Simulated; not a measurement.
# V_Al in AlH3 (R-3c), charge 0

Wanted: the geometry of V_Al at charge 0 in AlH3 (R-3c), and the states that it brings. We take a cell of 64 host atoms with 1 Al taken out.

Calculated with an electronic-structure code; plane-wave PAW DFT, PBEsol; relaxation and single points of a defect supercell.

### 1. The starting structure

The cell holds 63 atoms: 15 Al and 48 H. Its edges and angles: a = 9.317 Å, b = 9.317 Å, c = 9.317 Å, α = 55.6°, β = 55.6°, γ = 55.6°. It derives from AlH3 (space group R-3c). Nearest the centre at fractional (0.500, 0.500, 0.500): H23 at 1.72 Å, H28 at 1.72 Å, H38 at 1.72 Å, H13 at 1.72 Å, H56 at 1.72 Å, H43 at 1.72 Å, H39 at 3.09 Å, H21 at 3.09 Å.

Structure file:

```xyz
63
Lattice="4.3455 2.5088 7.8505 -4.3455 2.5088 7.8505 0.0000 -5.0177 7.8505" Properties=species:S:1:pos:R:3 pbc="T T T"
Al    0.0000    0.0000    5.8878
Al    0.0000    0.0000    0.0000
H    -0.7552    1.2008    4.9065
H     1.4175    0.0536    4.9065
H     0.6623    1.2544    6.8691
H    -1.4175   -0.0536    6.8691
H     0.7552   -1.2008    6.8691
H    -0.6623   -1.2544    4.9065
Al    0.0000   -2.5088    9.8131
Al    0.0000   -2.5088    3.9252
H    -0.7552   -1.3081    8.8318
H     1.4175   -2.4552    8.8318
H     0.6623   -1.2544   10.7944
H    -1.4175   -2.5625   10.7944
H     0.7552   -3.7096   10.7944
H    -0.6623   -3.7633    8.8318
Al   -2.1727    1.2544    9.8131
Al   -2.1727    1.2544    3.9252
H    -2.9279    2.4552    8.8318
H    -0.7552    1.3081    8.8318
H    -1.5104    2.5088   10.7944
H    -3.5902    1.2008   10.7944
H    -1.4175    0.0536   10.7944
H    -2.8350    0.0000    8.8318
Al   -2.1727   -1.2544   13.7383
Al   -2.1727   -1.2544    7.8505
H    -2.9279   -0.0536   12.7570
H    -0.7552   -1.2008   12.7570
H    -1.5104    0.0000   14.7196
H    -3.5902   -1.3081   14.7196
H    -1.4175   -2.4552   14.7196
H    -2.8350   -2.5088   12.7570
Al    2.1727    1.2544    9.8131
Al    2.1727    1.2544    3.9252
H     1.4175    2.4552    8.8318
H     3.5902    1.3081    8.8318
H     2.8350    2.5088   10.7944
H     0.7552    1.2008   10.7944
H     2.9279    0.0536   10.7944
H     1.5104    0.0000    8.8318
Al    2.1727   -1.2544   13.7383
Al    2.1727   -1.2544    7.8505
H     1.4175   -0.0536   12.7570
H     3.5902   -1.2008   12.7570
H     2.8350    0.0000   14.7196
H     0.7552   -1.3081   14.7196
H     2.9279   -2.4552   14.7196
H     1.5104   -2.5088   12.7570
Al    0.0000    2.5088   13.7383
Al    0.0000    2.5088    7.8505
H    -0.7552    3.7096   12.7570
H     1.4175    2.5625   12.7570
H     0.6623    3.7633   14.7196
H    -1.4175    2.4552   14.7196
H     0.7552    1.3081   14.7196
H    -0.6623    1.2544   12.7570
Al    0.0000    0.0000   17.6635
H    -0.7552    1.2008   16.6822
H     1.4175    0.0536   16.6822
H     0.6623    1.2544   18.6448
H    -1.4175   -0.0536   18.6448
H     0.7552   -1.2008   18.6448
H    -0.6623   -1.2544   16.6822
```

Known beforehand: the electronic dielectric constant, (4.97, 4.97, 5.17), and the static one, (11.61, 11.61, 14.44), computed on the host (DFPT, PBEsol).

The cell's shortest repeat is 8.7 Å.

Spin is on, and the cell's moment is fixed at 1 μB.

### 2. Geometry, PBEsol

Random displacements of about 0.05 Å break the site symmetry at the start, so that the relaxation can reach a distorted minimum if there is one. Forces are taken at the zone centre alone. The electron count is odd, so at least one spin is unpaired; this run locks the moment at 1 μB.

q0_M1.relax/input.yaml reads:

```yaml
crystal:
  lattice:
    - [2.17272665, 1.25442433, 3.92522727]
    - [-2.17272665, 1.25442433, 3.92522727]
    - [0.0, -2.50884862, 3.92522728]
  atoms:
    - { symbol: Al, position: [0.5, 0.5, 0.5] }
    - { symbol: Al, position: [0.0, 0.0, 0.0] }
    - { symbol: H, position: [0.40241194, 0.75, 0.09758806] }
    - { symbol: H, position: [0.75, 0.09758806, 0.40241194] }
    - { symbol: H, position: [0.90241194, 0.59758806, 0.25] }
    - { symbol: H, position: [0.25, 0.90241194, 0.59758806] }
    - { symbol: H, position: [0.59758806, 0.25, 0.90241194] }
    - { symbol: H, position: [0.09758806, 0.40241194, 0.75] }
  supercell: [2, 2, 2]
  defects: [{ vacancy: 57 }]
basis:
  ecutwfc: 420
  xc_grid: 2
hamiltonian:
  xc: pbesol
kpoints:
  mp_grid: { grid: [1, 1, 1] }
magnetization:
  spin_polarized: true
  initial_magnetization: 1
  spin_locking: { lock_magnetization: hard }
scf:
  occupations: { method: fixed }
  max_iter: 100
output:
  forces: true
  charged_corrections:
    epsilon: [4.97, 4.97, 5.17]
    static_epsilon: [11.61, 11.61, 14.44]
relax:
  f_tol: 0.01
  max_steps: 80
  random_displacement: { amplitude: 0.05, seed: 2643 }
checkpoint:
  write: "../q0_M1.relax.run"
  compress: false
  write_wavefunctions: true
  write_every: 100000
```

Started as:

```sh
$ dft run input.yaml --threads 2 --pin off --max-ram 3768MiB --backend cpu --events-out ev --progress --plain --runs-dir out
```

Numbers of over 12 decimals in the logs are rounded to 6 here.

Log:

```text
[... repeated set-up lines and file paths are left out, and long positions are rounded to six places ...]
Engine: dft, aarch64-unknown-linux-gnu
Pseudopotentials: kind: paw
Pseudopotential: Al, paw, valence charge 3, recommended cutoff 420 eV (normal), Al.paw
Pseudopotential: H, paw, valence charge 1, recommended cutoff 420 eV (normal), H.paw
Functional definition: PBEsol
  exchange = pbesol_x
  correlation = pbesol_c
Crystal: 63 atoms, lattice volume = 513.518 Å³
Basis set: ecut = 420 eV, 10017 PW (Γ), exchange–correlation on 128×128×128 points (8 copies of the dense FFT grid, shifted against one another)
Bands: 110, of which v1, the nominal top of the filled ones, is band 47 counted from 1 (46 counted from 0)
Symmetry: 1 space group operations
k-points: 1
Non-local potential: Al, projectors of the file, l = 0: 2, l = 1: 2, l = 2: 1
Non-local potential: H, projectors of the file, l = 0: 2, l = 1: 1
PAW form: soft (Blöchl's): semilocal exchange-correlation on the pseudo side does not see the compensation charge
PAW frozen core: Al, regenerated for the run's functional, and the local potential with it (the file was generated under x = pbe(κ = 0.804, μ = 0.219515), c = pbe(β = 0.066725))
PAW one-centre angular grid: Al, 110 points (default); XC on 64 Gauss nodes
PAW one-centre angular grid: H, 110 points (default); XC on 64 Gauss nodes
Initial density: superposition of atomic densities (chi_scale 0.1, normalization cell, long waves kept (reshape's long-wave potential 0.04 eV rms))
Starting moments: Σ|m| = 1 μB on 63 of 63 sites
Initial wavefunctions: pseudopotential atomic-orbital guess
Functional: x = pbesol(κ = 0.804, μ = 0.123457), c = pbesol(β = 0.046)
SCF iter   1: F=—  HF=-8618.084995 eV  |F-HF|=—  |Δ(HF+E_count)|=         —  Δρ=4.16e-2 (↑4.15e-2 ↓4.16e-2)  dr2=2.77e1  dr2_m=9.31e-2  M=1.000 μB ∫|m|=1.024 μB  β_m=0.30  ethr=3.10e-3  ⟨swp⟩=6.0  Hψ=744  notcnv=0  defer=122
preconditioner: auto → Resta (q_TF=auto, 2.052 Å⁻¹)  ε∞=2.8  [insulator: Δε(μ)=0.018 eV  Ē_g=11.860 eV  n_scr=70 (ndim 8)  ℏωp=15.8 eV  f_vac=0.000  ε∞_Penn≈2.8]
spin=Collinear: Resta preconditioning applied to the charge; magnetization (m = ρ↑ − ρ↓) channel mixes plain (no charge-response kernel on spin).
SCF iter   2: F=—  HF=-8613.684263 eV  |F-HF|=—  |Δ(HF+E_count)|=    4.40e0  Δρ=2.88e-2 (↑2.88e-2 ↓2.85e-2)  dr2=1.38e1  dr2_m=6.87e-2  M=1.000 μB ∫|m|=1.159 μB  β_m=0.54  ethr=3.10e-3  ⟨swp⟩=3.0  Hψ=312  notcnv=0  defer=112
SCF iter   3: F=—  HF=-8611.431040 eV  |F-HF|=—  |Δ(HF+E_count)|=    2.25e0  Δρ=1.97e-2 (↑1.69e-2 ↓1.97e-2)  dr2=1.27e1  dr2_m=7.63e-2  M=1.000 μB ∫|m|=1.058 μB  β_m=0.51  ethr=3.10e-3  ⟨swp⟩=2.5  Hψ=206  notcnv=0  defer=123
SCF iter   4: F=—  HF=-8609.678989 eV  |F-HF|=—  |Δ(HF+E_count)|=    1.75e0  Δρ=8.53e-3 (↑8.53e-3 ↓7.52e-3)  dr2=2.70e0  dr2_m=3.74e-2  M=1.000 μB ∫|m|=1.135 μB  β_m=0.42  ethr=3.10e-3  ⟨swp⟩=2.0  Hψ=240  notcnv=0  defer=120
SCF iter   5: F=—  HF=-8609.537412 eV  |F-HF|=—  |Δ(HF+E_count)|=   1.42e-1  Δρ=7.84e-3 (↑7.84e-3 ↓4.80e-3)  dr2=1.33e0  dr2_m=5.33e-2  M=1.000 μB ∫|m|=1.248 μB  β_m=0.41  ethr=2.91e-3  ⟨swp⟩=1.0  Hψ=110  notcnv=0  defer=110
SCF iter   6: F=—  HF=-8609.439947 eV  |F-HF|=—  |Δ(HF+E_count)|=   9.75e-2  Δρ=5.99e-3 (↑5.99e-3 ↓2.78e-3)  dr2=4.85e-1  dr2_m=4.19e-2  M=1.000 μB ∫|m|=1.311 μB  β_m=0.70  ethr=1.43e-3  ⟨swp⟩=1.0  Hψ=110  notcnv=0  defer=110
SCF iter   7: F=—  HF=-8609.491080 eV  |F-HF|=—  |Δ(HF+E_count)|=   5.11e-2  Δρ=5.15e-3 (↑5.15e-3 ↓3.94e-3)  dr2=6.75e-1  dr2_m=2.72e-2  M=1.000 μB ∫|m|=1.316 μB  β_m=0.52  ethr=5.22e-4  ⟨swp⟩=2.0  Hψ=183  notcnv=0  defer=113
SCF iter   8: F=—  HF=-8609.465325 eV  |F-HF|=—  |Δ(HF+E_count)|=   2.58e-2  Δρ=6.23e-3 (↑6.23e-3 ↓1.50e-3)  dr2=5.42e-1  dr2_m=3.84e-2  M=1.000 μB ∫|m|=1.363 μB  β_m=0.69  ethr=5.22e-4  ⟨swp⟩=1.0  Hψ=173  notcnv=0  defer=110
SCF iter   9: F=—  HF=-8609.439120 eV  |F-HF|=—  |Δ(HF+E_count)|=   2.62e-2  Δρ=5.22e-3 (↑5.22e-3 ↓1.12e-3)  dr2=3.79e-1  dr2_m=2.93e-2  M=1.000 μB ∫|m|=1.357 μB  β_m=0.84  ethr=5.22e-4  ⟨swp⟩=1.0  Hψ=110  notcnv=0  defer=110
SCF iter  10: F=—  HF=-8609.474451 eV  |F-HF|=—  |Δ(HF+E_count)|=   3.53e-2  Δρ=4.84e-3 (↑4.84e-3 ↓2.49e-3)  dr2=4.48e-1  dr2_m=2.43e-2  M=1.000 μB ∫|m|=1.413 μB  β_m=0.55  ethr=4.08e-4  ⟨swp⟩=1.5  Hψ=113  notcnv=0  defer=110
SCF iter  11: F=—  HF=-8609.459151 eV  |F-HF|=—  |Δ(HF+E_count)|=   1.53e-2  Δρ=4.54e-3 (↑4.54e-3 ↓1.87e-3)  dr2=3.39e-1  dr2_m=2.21e-2  M=1.000 μB ∫|m|=1.411 μB  β_m=0.71  ethr=4.08e-4  ⟨swp⟩=1.0  Hψ=173  notcnv=0  defer=110
SCF iter  12: F=—  HF=-8609.440894 eV  |F-HF|=—  |Δ(HF+E_count)|=   1.83e-2  Δρ=4.59e-3 (↑4.59e-3 ↓9.86e-4)  dr2=2.35e-1  dr2_m=2.81e-2  M=1.000 μB ∫|m|=1.592 μB  β_m=0.62  ethr=3.65e-4  ⟨swp⟩=1.0  Hψ=110  notcnv=0  defer=110
SCF iter  13: F=—  HF=-8609.459323 eV  |F-HF|=—  |Δ(HF+E_count)|=   1.84e-2  Δρ=5.00e-3 (↑5.00e-3 ↓4.37e-4)  dr2=2.72e-1  dr2_m=3.12e-2  M=1.000 μB ∫|m|=1.887 μB  β_m=0.08  ethr=2.53e-4  ⟨swp⟩=1.5  Hψ=111  notcnv=0  defer=110
SCF iter  14: F=—  HF=-8609.465670 eV  |F-HF|=—  |Δ(HF+E_count)|=   6.35e-3  Δρ=4.97e-3 (↑4.97e-3 ↓6.86e-4)  dr2=2.81e-1  dr2_m=3.11e-2  M=1.000 μB ∫|m|=1.920 μB  β_m=0.32  ethr=2.53e-4  ⟨swp⟩=1.0  Hψ=110  notcnv=0  defer=110
SCF iter  15: F=-8609.317345 eV  HF=-8609.488376 eV  |F-HF|=1.71e-1  |Δ(HF+E_count)|=   2.27e-2  Δρ=4.48e-3 (↑4.48e-3 ↓7.18e-4)  dr2=2.54e-1  dr2_m=2.34e-2  M=1.000 μB ∫|m|=2.257 μB  β_m=0.64  ethr=2.53e-4  ⟨swp⟩=2.0  Hψ=128  notcnv=0  defer=110
SCF iter  16: F=-8609.355256 eV  HF=-8609.490520 eV  |F-HF|=1.35e-1  |Δ(HF+E_count)|=   2.14e-3  Δρ=3.98e-3 (↑3.98e-3 ↓1.13e-3)  dr2=2.04e-1  dr2_m=1.95e-2  M=1.000 μB ∫|m|=2.292 μB  β_m=0.72  ethr=2.53e-4  ⟨swp⟩=1.0  Hψ=236  notcnv=0  defer=110
SCF iter  17: F=-8609.369203 eV  HF=-8609.475182 eV  |F-HF|=1.06e-1  |Δ(HF+E_count)|=   1.53e-2  Δρ=4.11e-3 (↑4.11e-3 ↓7.18e-4)  dr2=1.73e-1  dr2_m=2.33e-2  M=1.000 μB ∫|m|=2.175 μB  β_m=0.10  ethr=2.19e-4  ⟨swp⟩=1.5  Hψ=111  notcnv=0  defer=110
SCF iter  18: F=-8609.340430 eV  HF=-8609.481088 eV  |F-HF|=1.41e-1  |Δ(HF+E_count)|=   5.91e-3  Δρ=4.34e-3 (↑4.34e-3 ↓3.78e-4)  dr2=2.13e-1  dr2_m=2.30e-2  M=1.000 μB ∫|m|=2.225 μB  β_m=0.50  ethr=1.86e-4  ⟨swp⟩=1.5  Hψ=117  notcnv=0  defer=110
SCF iter  19: F=-8609.342656 eV  HF=-8609.479858 eV  |F-HF|=1.37e-1  |Δ(HF+E_count)|=   1.23e-3  Δρ=4.20e-3 (↑4.20e-3 ↓1.51e-3)  dr2=2.10e-1  dr2_m=2.58e-2  M=1.000 μB ∫|m|=2.284 μB  β_m=0.75  ethr=1.86e-4  ⟨swp⟩=2.0  Hψ=125  notcnv=0  defer=110
[...]
relax step  19: F+E_penalty+E_count = -8614.76766043 eV  Δ(F+E_penalty+E_count) = -1.966e-1 eV  max|allowed force component| = 8.360e-1 eV/Å  Δτ_max = 0.1952 Å  (6 SCF iters, dr2 threshold 5.86e-5 eV, accepted)
relax step  20: F+E_penalty+E_count = -8614.91670354 eV  Δ(F+E_penalty+E_count) = -1.490e-1 eV  max|allowed force component| = 1.909e0 eV/Å  Δτ_max = 0.1963 Å  (5 SCF iters, dr2 threshold 1.00e-4 eV, accepted)
relax step  21: F+E_penalty+E_count = -8615.10453180 eV  Δ(F+E_penalty+E_count) = -1.878e-1 eV  max|allowed force component| = 6.856e-1 eV/Å  Δτ_max = 0.1932 Å  (5 SCF iters, dr2 threshold 1.00e-4 eV, accepted)
relax step  22: F+E_penalty+E_count = -8615.21973696 eV  Δ(F+E_penalty+E_count) = -1.152e-1 eV  max|allowed force component| = 4.052e-1 eV/Å  Δτ_max = 0.2000 Å  (5 SCF iters, dr2 threshold 6.06e-5 eV, accepted)
relax step  23: F+E_penalty+E_count = -8615.27928397 eV  Δ(F+E_penalty+E_count) = -5.955e-2 eV  max|allowed force component| = 1.154e0 eV/Å  Δτ_max = 0.1984 Å  (5 SCF iters, dr2 threshold 2.12e-5 eV, accepted)
relax step  24: F+E_penalty+E_count = -8615.33213089 eV  Δ(F+E_penalty+E_count) = -5.285e-2 eV  max|allowed force component| = 6.947e-1 eV/Å  Δτ_max = 0.1903 Å  (5 SCF iters, dr2 threshold 1.00e-4 eV, accepted)
relax step  25: F+E_penalty+E_count = -8615.25489232 eV  Δ(F+E_penalty+E_count) = +7.724e-2 eV  max|allowed force component| = 3.514e-1 eV/Å  Δτ_max = 0.2000 Å  (6 SCF iters, dr2 threshold 1.00e-4 eV, rejected (line search))
relax step  26: F+E_penalty+E_count = -8615.39098381 eV  Δ(F+E_penalty+E_count) = -5.885e-2 eV  max|allowed force component| = 3.865e-1 eV/Å  Δτ_max = 0.0963 Å  (7 SCF iters, accepted)
relax step  27: F+E_penalty+E_count = -8615.39603462 eV  Δ(F+E_penalty+E_count) = -5.051e-3 eV  max|allowed force component| = 1.826e-1 eV/Å  Δτ_max = 0.1000 Å  (4 SCF iters, dr2 threshold 4.63e-5 eV, accepted)
relax step  28: F+E_penalty+E_count = -8615.40047908 eV  Δ(F+E_penalty+E_count) = -4.444e-3 eV  max|allowed force component| = 4.951e-2 eV/Å  Δτ_max = 0.0726 Å  (5 SCF iters, dr2 threshold 7.45e-6 eV, accepted)
relax step  29: F+E_penalty+E_count = -8615.40192154 eV  Δ(F+E_penalty+E_count) = -1.442e-3 eV  max|allowed force component| = 1.628e-2 eV/Å  Δτ_max = 0.0353 Å  (5 SCF iters, dr2 threshold 1.80e-7 eV, accepted)
relax step  30: F+E_penalty+E_count = -8615.40216032 eV  Δ(F+E_penalty+E_count) = -2.388e-4 eV  max|allowed force component| = 8.374e-3 eV/Å  Δτ_max = 0.0124 Å  (5 SCF iters, accepted)
relax step  31: F+E_penalty+E_count = -8615.40229191 eV  Δ(F+E_penalty+E_count) = -1.316e-4 eV  max|allowed force component| = 5.266e-3 eV/Å  Δτ_max = 0.0090 Å  (5 SCF iters, accepted)
SCF iter   1: F=—  HF=-8615.402181 eV  |F-HF|=—  |Δ(HF+E_count)|=         —  Δρ=7.07e-5 (↑6.71e-5 ↓7.07e-5)  dr2=5.90e-5  dr2_m=4.67e-8  M=1.000 μB ∫|m|=1.128 μB  β_m=0.30  ethr=8.35e-7  ⟨swp⟩=4.0  Hψ=401  notcnv=0  defer=123
SCF iter   2: F=—  HF=-8615.402335 eV  |F-HF|=—  |Δ(HF+E_count)|=   1.54e-4  Δρ=5.03e-5 (↑4.76e-5 ↓5.03e-5)  dr2=2.96e-5  dr2_m=2.56e-8  M=1.000 μB ∫|m|=1.128 μB  β_m=0.65  ethr=6.34e-8  ⟨swp⟩=1.0  Hψ=236  notcnv=0  defer=114
iter 3 did not close the SCF: its close was put off for a magnetic moment that had not settled (scf_convergence_deferred on its scf_iter line)
SCF iter   3: F=-8615.402331 eV  HF=-8615.402331 eV  |F-HF|=2.74e-8  |Δ(HF+E_count)|=   4.20e-6  Δρ=2.09e-6 (↑2.04e-6 ↓2.09e-6)  dr2=8.60e-8  dr2_m=2.93e-10  M=1.000 μB ∫|m|=1.128 μB  β_m=0.75  ethr=1.08e-10  ⟨swp⟩=3.0  Hψ=610  notcnv=0
SCF iter   4: F=-8615.402331 eV  HF=-8615.402331 eV  |F-HF|=5.97e-9  |Δ(HF+E_count)|=   3.37e-8  Δρ=5.52e-7 (↑5.52e-7 ↓5.48e-7)  dr2=6.15e-9  dr2_m=3.10e-11  M=1.000 μB ∫|m|=1.128 μB  ethr=9.24e-11  ⟨swp⟩=2.0  Hψ=427  notcnv=0
SCF 32 converged in 4 iterations: F = -8615.402331 eV  dr2 = 6.15e-9
relax step  32: F+E_penalty+E_count = -8615.40233130 eV  Δ(F+E_penalty+E_count) = -3.939e-5 eV  max|allowed force component| = 4.034e-3 eV/Å  Δτ_max = 0.0068 Å  (4 SCF iters, accepted)
NSCF: frozen V_eff on 1 k-points
the band table was solved once a step of the walk had ended and its energy, with any forces and stress, was formed, with the checks that follow a solve (1525 applications of the Hamiltonian). They found nothing against the state; [...]
SCF converged after 4 iterations
Magnetization: 1.0000 μB (47.0000 up, 46.0000 down)
Absolute magnetization: 1.1286 μB (∫|ρ↑−ρ↓|, with the PAW one-centre terms)
Spin contamination: 0.0008 ħ² per cell (⟨S²⟩ above its minimum at these occupations)
Per-site moments (μB) at R_I (Å): [(0.016342, 0.711824), (0.014039, 0.691925), (0.00143604, 0.715644), [... 60 left out ...]
Free energy (F): -8615.402331 eV
Harris-Foulkes:  -8615.402331 eV  (|F-HF|=5.97e-9)
Internal energy: -8615.402331 eV  (E = F + TS)
E sigma→0 (E₀):  -8615.402331 eV
Fermi energy:    3.563130 (↑ 3.563130, ↓ 1.380667) eV
--- Per-component energies (eV) ---
  E_band       = -186.833975
  E_kinetic    = 1015.976404
  E_local      = -737.235270  (includes V_loc(G=0)·N_el)
  E_nonlocal   = 218.779018
  E_hartree    = 196.731910
  E_xc         = -1017.645099
  E_vxc        = -993.885083  (∫ρ·V_xc dr)
  E_paw        = -6844.151150  (= ΣΔE_a)
  E_vpaw       = -83.873399  (= ΣTr[D̂ρ^β])
  E_aug_tail   = -0.059543  (compensation charges beyond the density's cutoff)
  E_ewald      = -1448.085687
  E_core_change = 0.287085  (= ΣΔE_core)
  E_smearing   = -0.000000  (= −TS)
  E_closure    = -0.000000  (closes the sum)
  Σ components = -8615.402331   (vs F -8615.402331, Δ=0.00e0)
--- Forces (eV/Å), atoms counted from 1 ---
  atom   1  Al    -0.00012203     0.00067685     0.00024954
  atom   2  Al    -0.00140738    -0.00187527     0.00047535
  [... 10 atoms left out ...]
  atom  13  H     -0.00206108     0.00372933    -0.00403411
  atom  14  H     -0.00031139    -0.00046990    -0.00059293
  [... 6 atoms left out ...]
  atom  21  H     -0.00074487    -0.00045327    -0.00042712
  [... 1 atom left out ...]
  atom  23  H      0.00038730    -0.00071440     0.00103718
  [... 3 atoms left out ...]
  atom  27  H     -0.00025870     0.00036417    -0.00099137
  atom  28  H      0.00217153    -0.00339234     0.00357821
  [... 9 atoms left out ...]
  atom  38  H      0.00055013     0.00075546    -0.00097679
  atom  39  H     -0.00040104    -0.00009980    -0.00047199
  [... 3 atoms left out ...]
  atom  43  H     -0.00104297    -0.00125752     0.00190163
  [... 12 atoms left out ...]
  atom  56  H      0.00046334     0.00045659    -0.00019182
  [... 7 atoms left out ...]
  max |Σ_I F_I| component: 3.03e-5 eV/Å
--- Band table (eV) ---
  k-point 0 ↑: bands = ["-7.8533", "-6.0930", "-5.9066", "-5.6044", [... 102 left out ...] "12.6415", "12.7163", "12.8381", "12.9673"]
  k-point 0 ↓: bands = ["-7.8075", "-6.0542", "-5.8651", "-5.5559", [... 102 left out ...] "12.6823", "12.7552", "12.8705", "13.0209"]
--- Relaxed structure (32 steps of the walk, 31 accepted, 0 SCFs on fresh bases) ---
  F+E_penalty+E_count = -8615.40233130 eV   max|allowed force component| = 4.034e-3 eV/Å
  atoms:
    - { symbol: Al, position: [0.251760, 0.250381, 0.240397] }
    - { symbol: Al, position: [0.007251, -0.034355, 0.014907] }
    [... 10 atoms left out ...]
    - { symbol: H, position: [0.349747, 0.567635, 0.628155] }
    - { symbol: H, position: [0.116687, 0.445796, 0.796561] }
    [... 6 atoms left out ...]
    - { symbol: H, position: [0.450905, 0.800626, 0.107245] }
    [... 1 atom left out ...]
    - { symbol: H, position: [0.295601, 0.621036, 0.457408] }
    [... 3 atoms left out ...]
    - { symbol: H, position: [0.206199, 0.875652, 0.538994] }
    - { symbol: H, position: [0.387407, 0.522239, 0.708877] }
    [... 9 atoms left out ...]
    - { symbol: H, position: [0.734305, 0.327631, 0.519890] }
    - { symbol: H, position: [0.791286, 0.144006, 0.443995] }
    [... 3 atoms left out ...]
    - { symbol: H, position: [0.703293, 0.420543, 0.529831] }
    [... 12 atoms left out ...]
    - { symbol: H, position: [0.541164, 0.709521, 0.361847] }
    [... 7 atoms left out ...]
```

It took 3.5 min on 2 threads of Arm Neoverse V1, shared host; peak memory 0.69 GiB; 6.9 min of CPU time.

The steps of the relaxation (22 of 32):

```csv
step,energy less that of the first step (eV),largest force component (eV/Å)
1,0.0000,1.0794
2,-0.9253,0.4509
4,-1.6922,0.3240
5,-1.9233,0.3668
7,-2.6812,1.2410
8,-3.1687,0.9340
10,-3.7725,0.3379
11,-4.0143,0.4208
13,-4.4434,0.6876
14,-4.6820,0.7957
16,-4.9868,0.6000
17,-5.0325,0.2741
19,-5.2649,0.8360
20,-5.4139,1.9092
22,-5.7170,0.4052
23,-5.7765,1.1544
25,-5.7521,0.3514
26,-5.8882,0.3865
28,-5.8977,0.0495
29,-5.8991,0.0163
31,-5.8995,0.0053
32,-5.8996,0.0040
```

Relaxation step 25 was tried and not accepted.

The atoms that moved most (Å, from the sites as typed, ahead of the random displacement, the mean shift of all atoms taken out):

```csv
atom,dx,dy,dz,length
H38,1.012,-1.150,1.630,2.237
H13,-1.609,0.400,1.345,2.135
H43,-0.189,0.210,0.232,0.365
Al9,-0.126,-0.198,-0.258,0.349
Al33,0.243,0.012,-0.218,0.327
H36,0.212,-0.189,-0.112,0.305
H16,-0.074,-0.213,-0.142,0.266
Al2,0.181,-0.147,-0.089,0.250
```

The largest force component ends at 0.0040 eV/Å, within the tolerance of 0.01 eV/Å. The energy fell by 5.90 eV, counted from the randomly displaced start.

The atoms nearest to the centre after the run:

```csv
atom,distance (Å)
H13,1.322
H28,1.683
H23,1.726
H43,1.729
H56,1.750
H38,1.881
H39,2.970
H48,3.028
Al49,3.057
H27,3.060
Al17,3.075
```

Among the atoms that came to bonding distance: H28–H13 0.80 Å (from 2.42); H38–H43 0.79 Å (from 2.42).

(Continued in part 2 of 2.)

[Logs are printed without paths, hosts, clocks, repeated set-up lines and the standing remarks that a program may print on its own settings, such as how far it seeks lower states.]

[Hosts, paths, dates, database ids (printed as entryN), source tags and the programs' standing remarks are cut or masked in the printed files.]

[A defect's name tells the site on which it was built; relaxed atoms can leave that site.]

[For some hosts the program warned that the k-mesh of the response run may be too coarse for force constants and the static dielectric constant; such warnings are not shown here.]
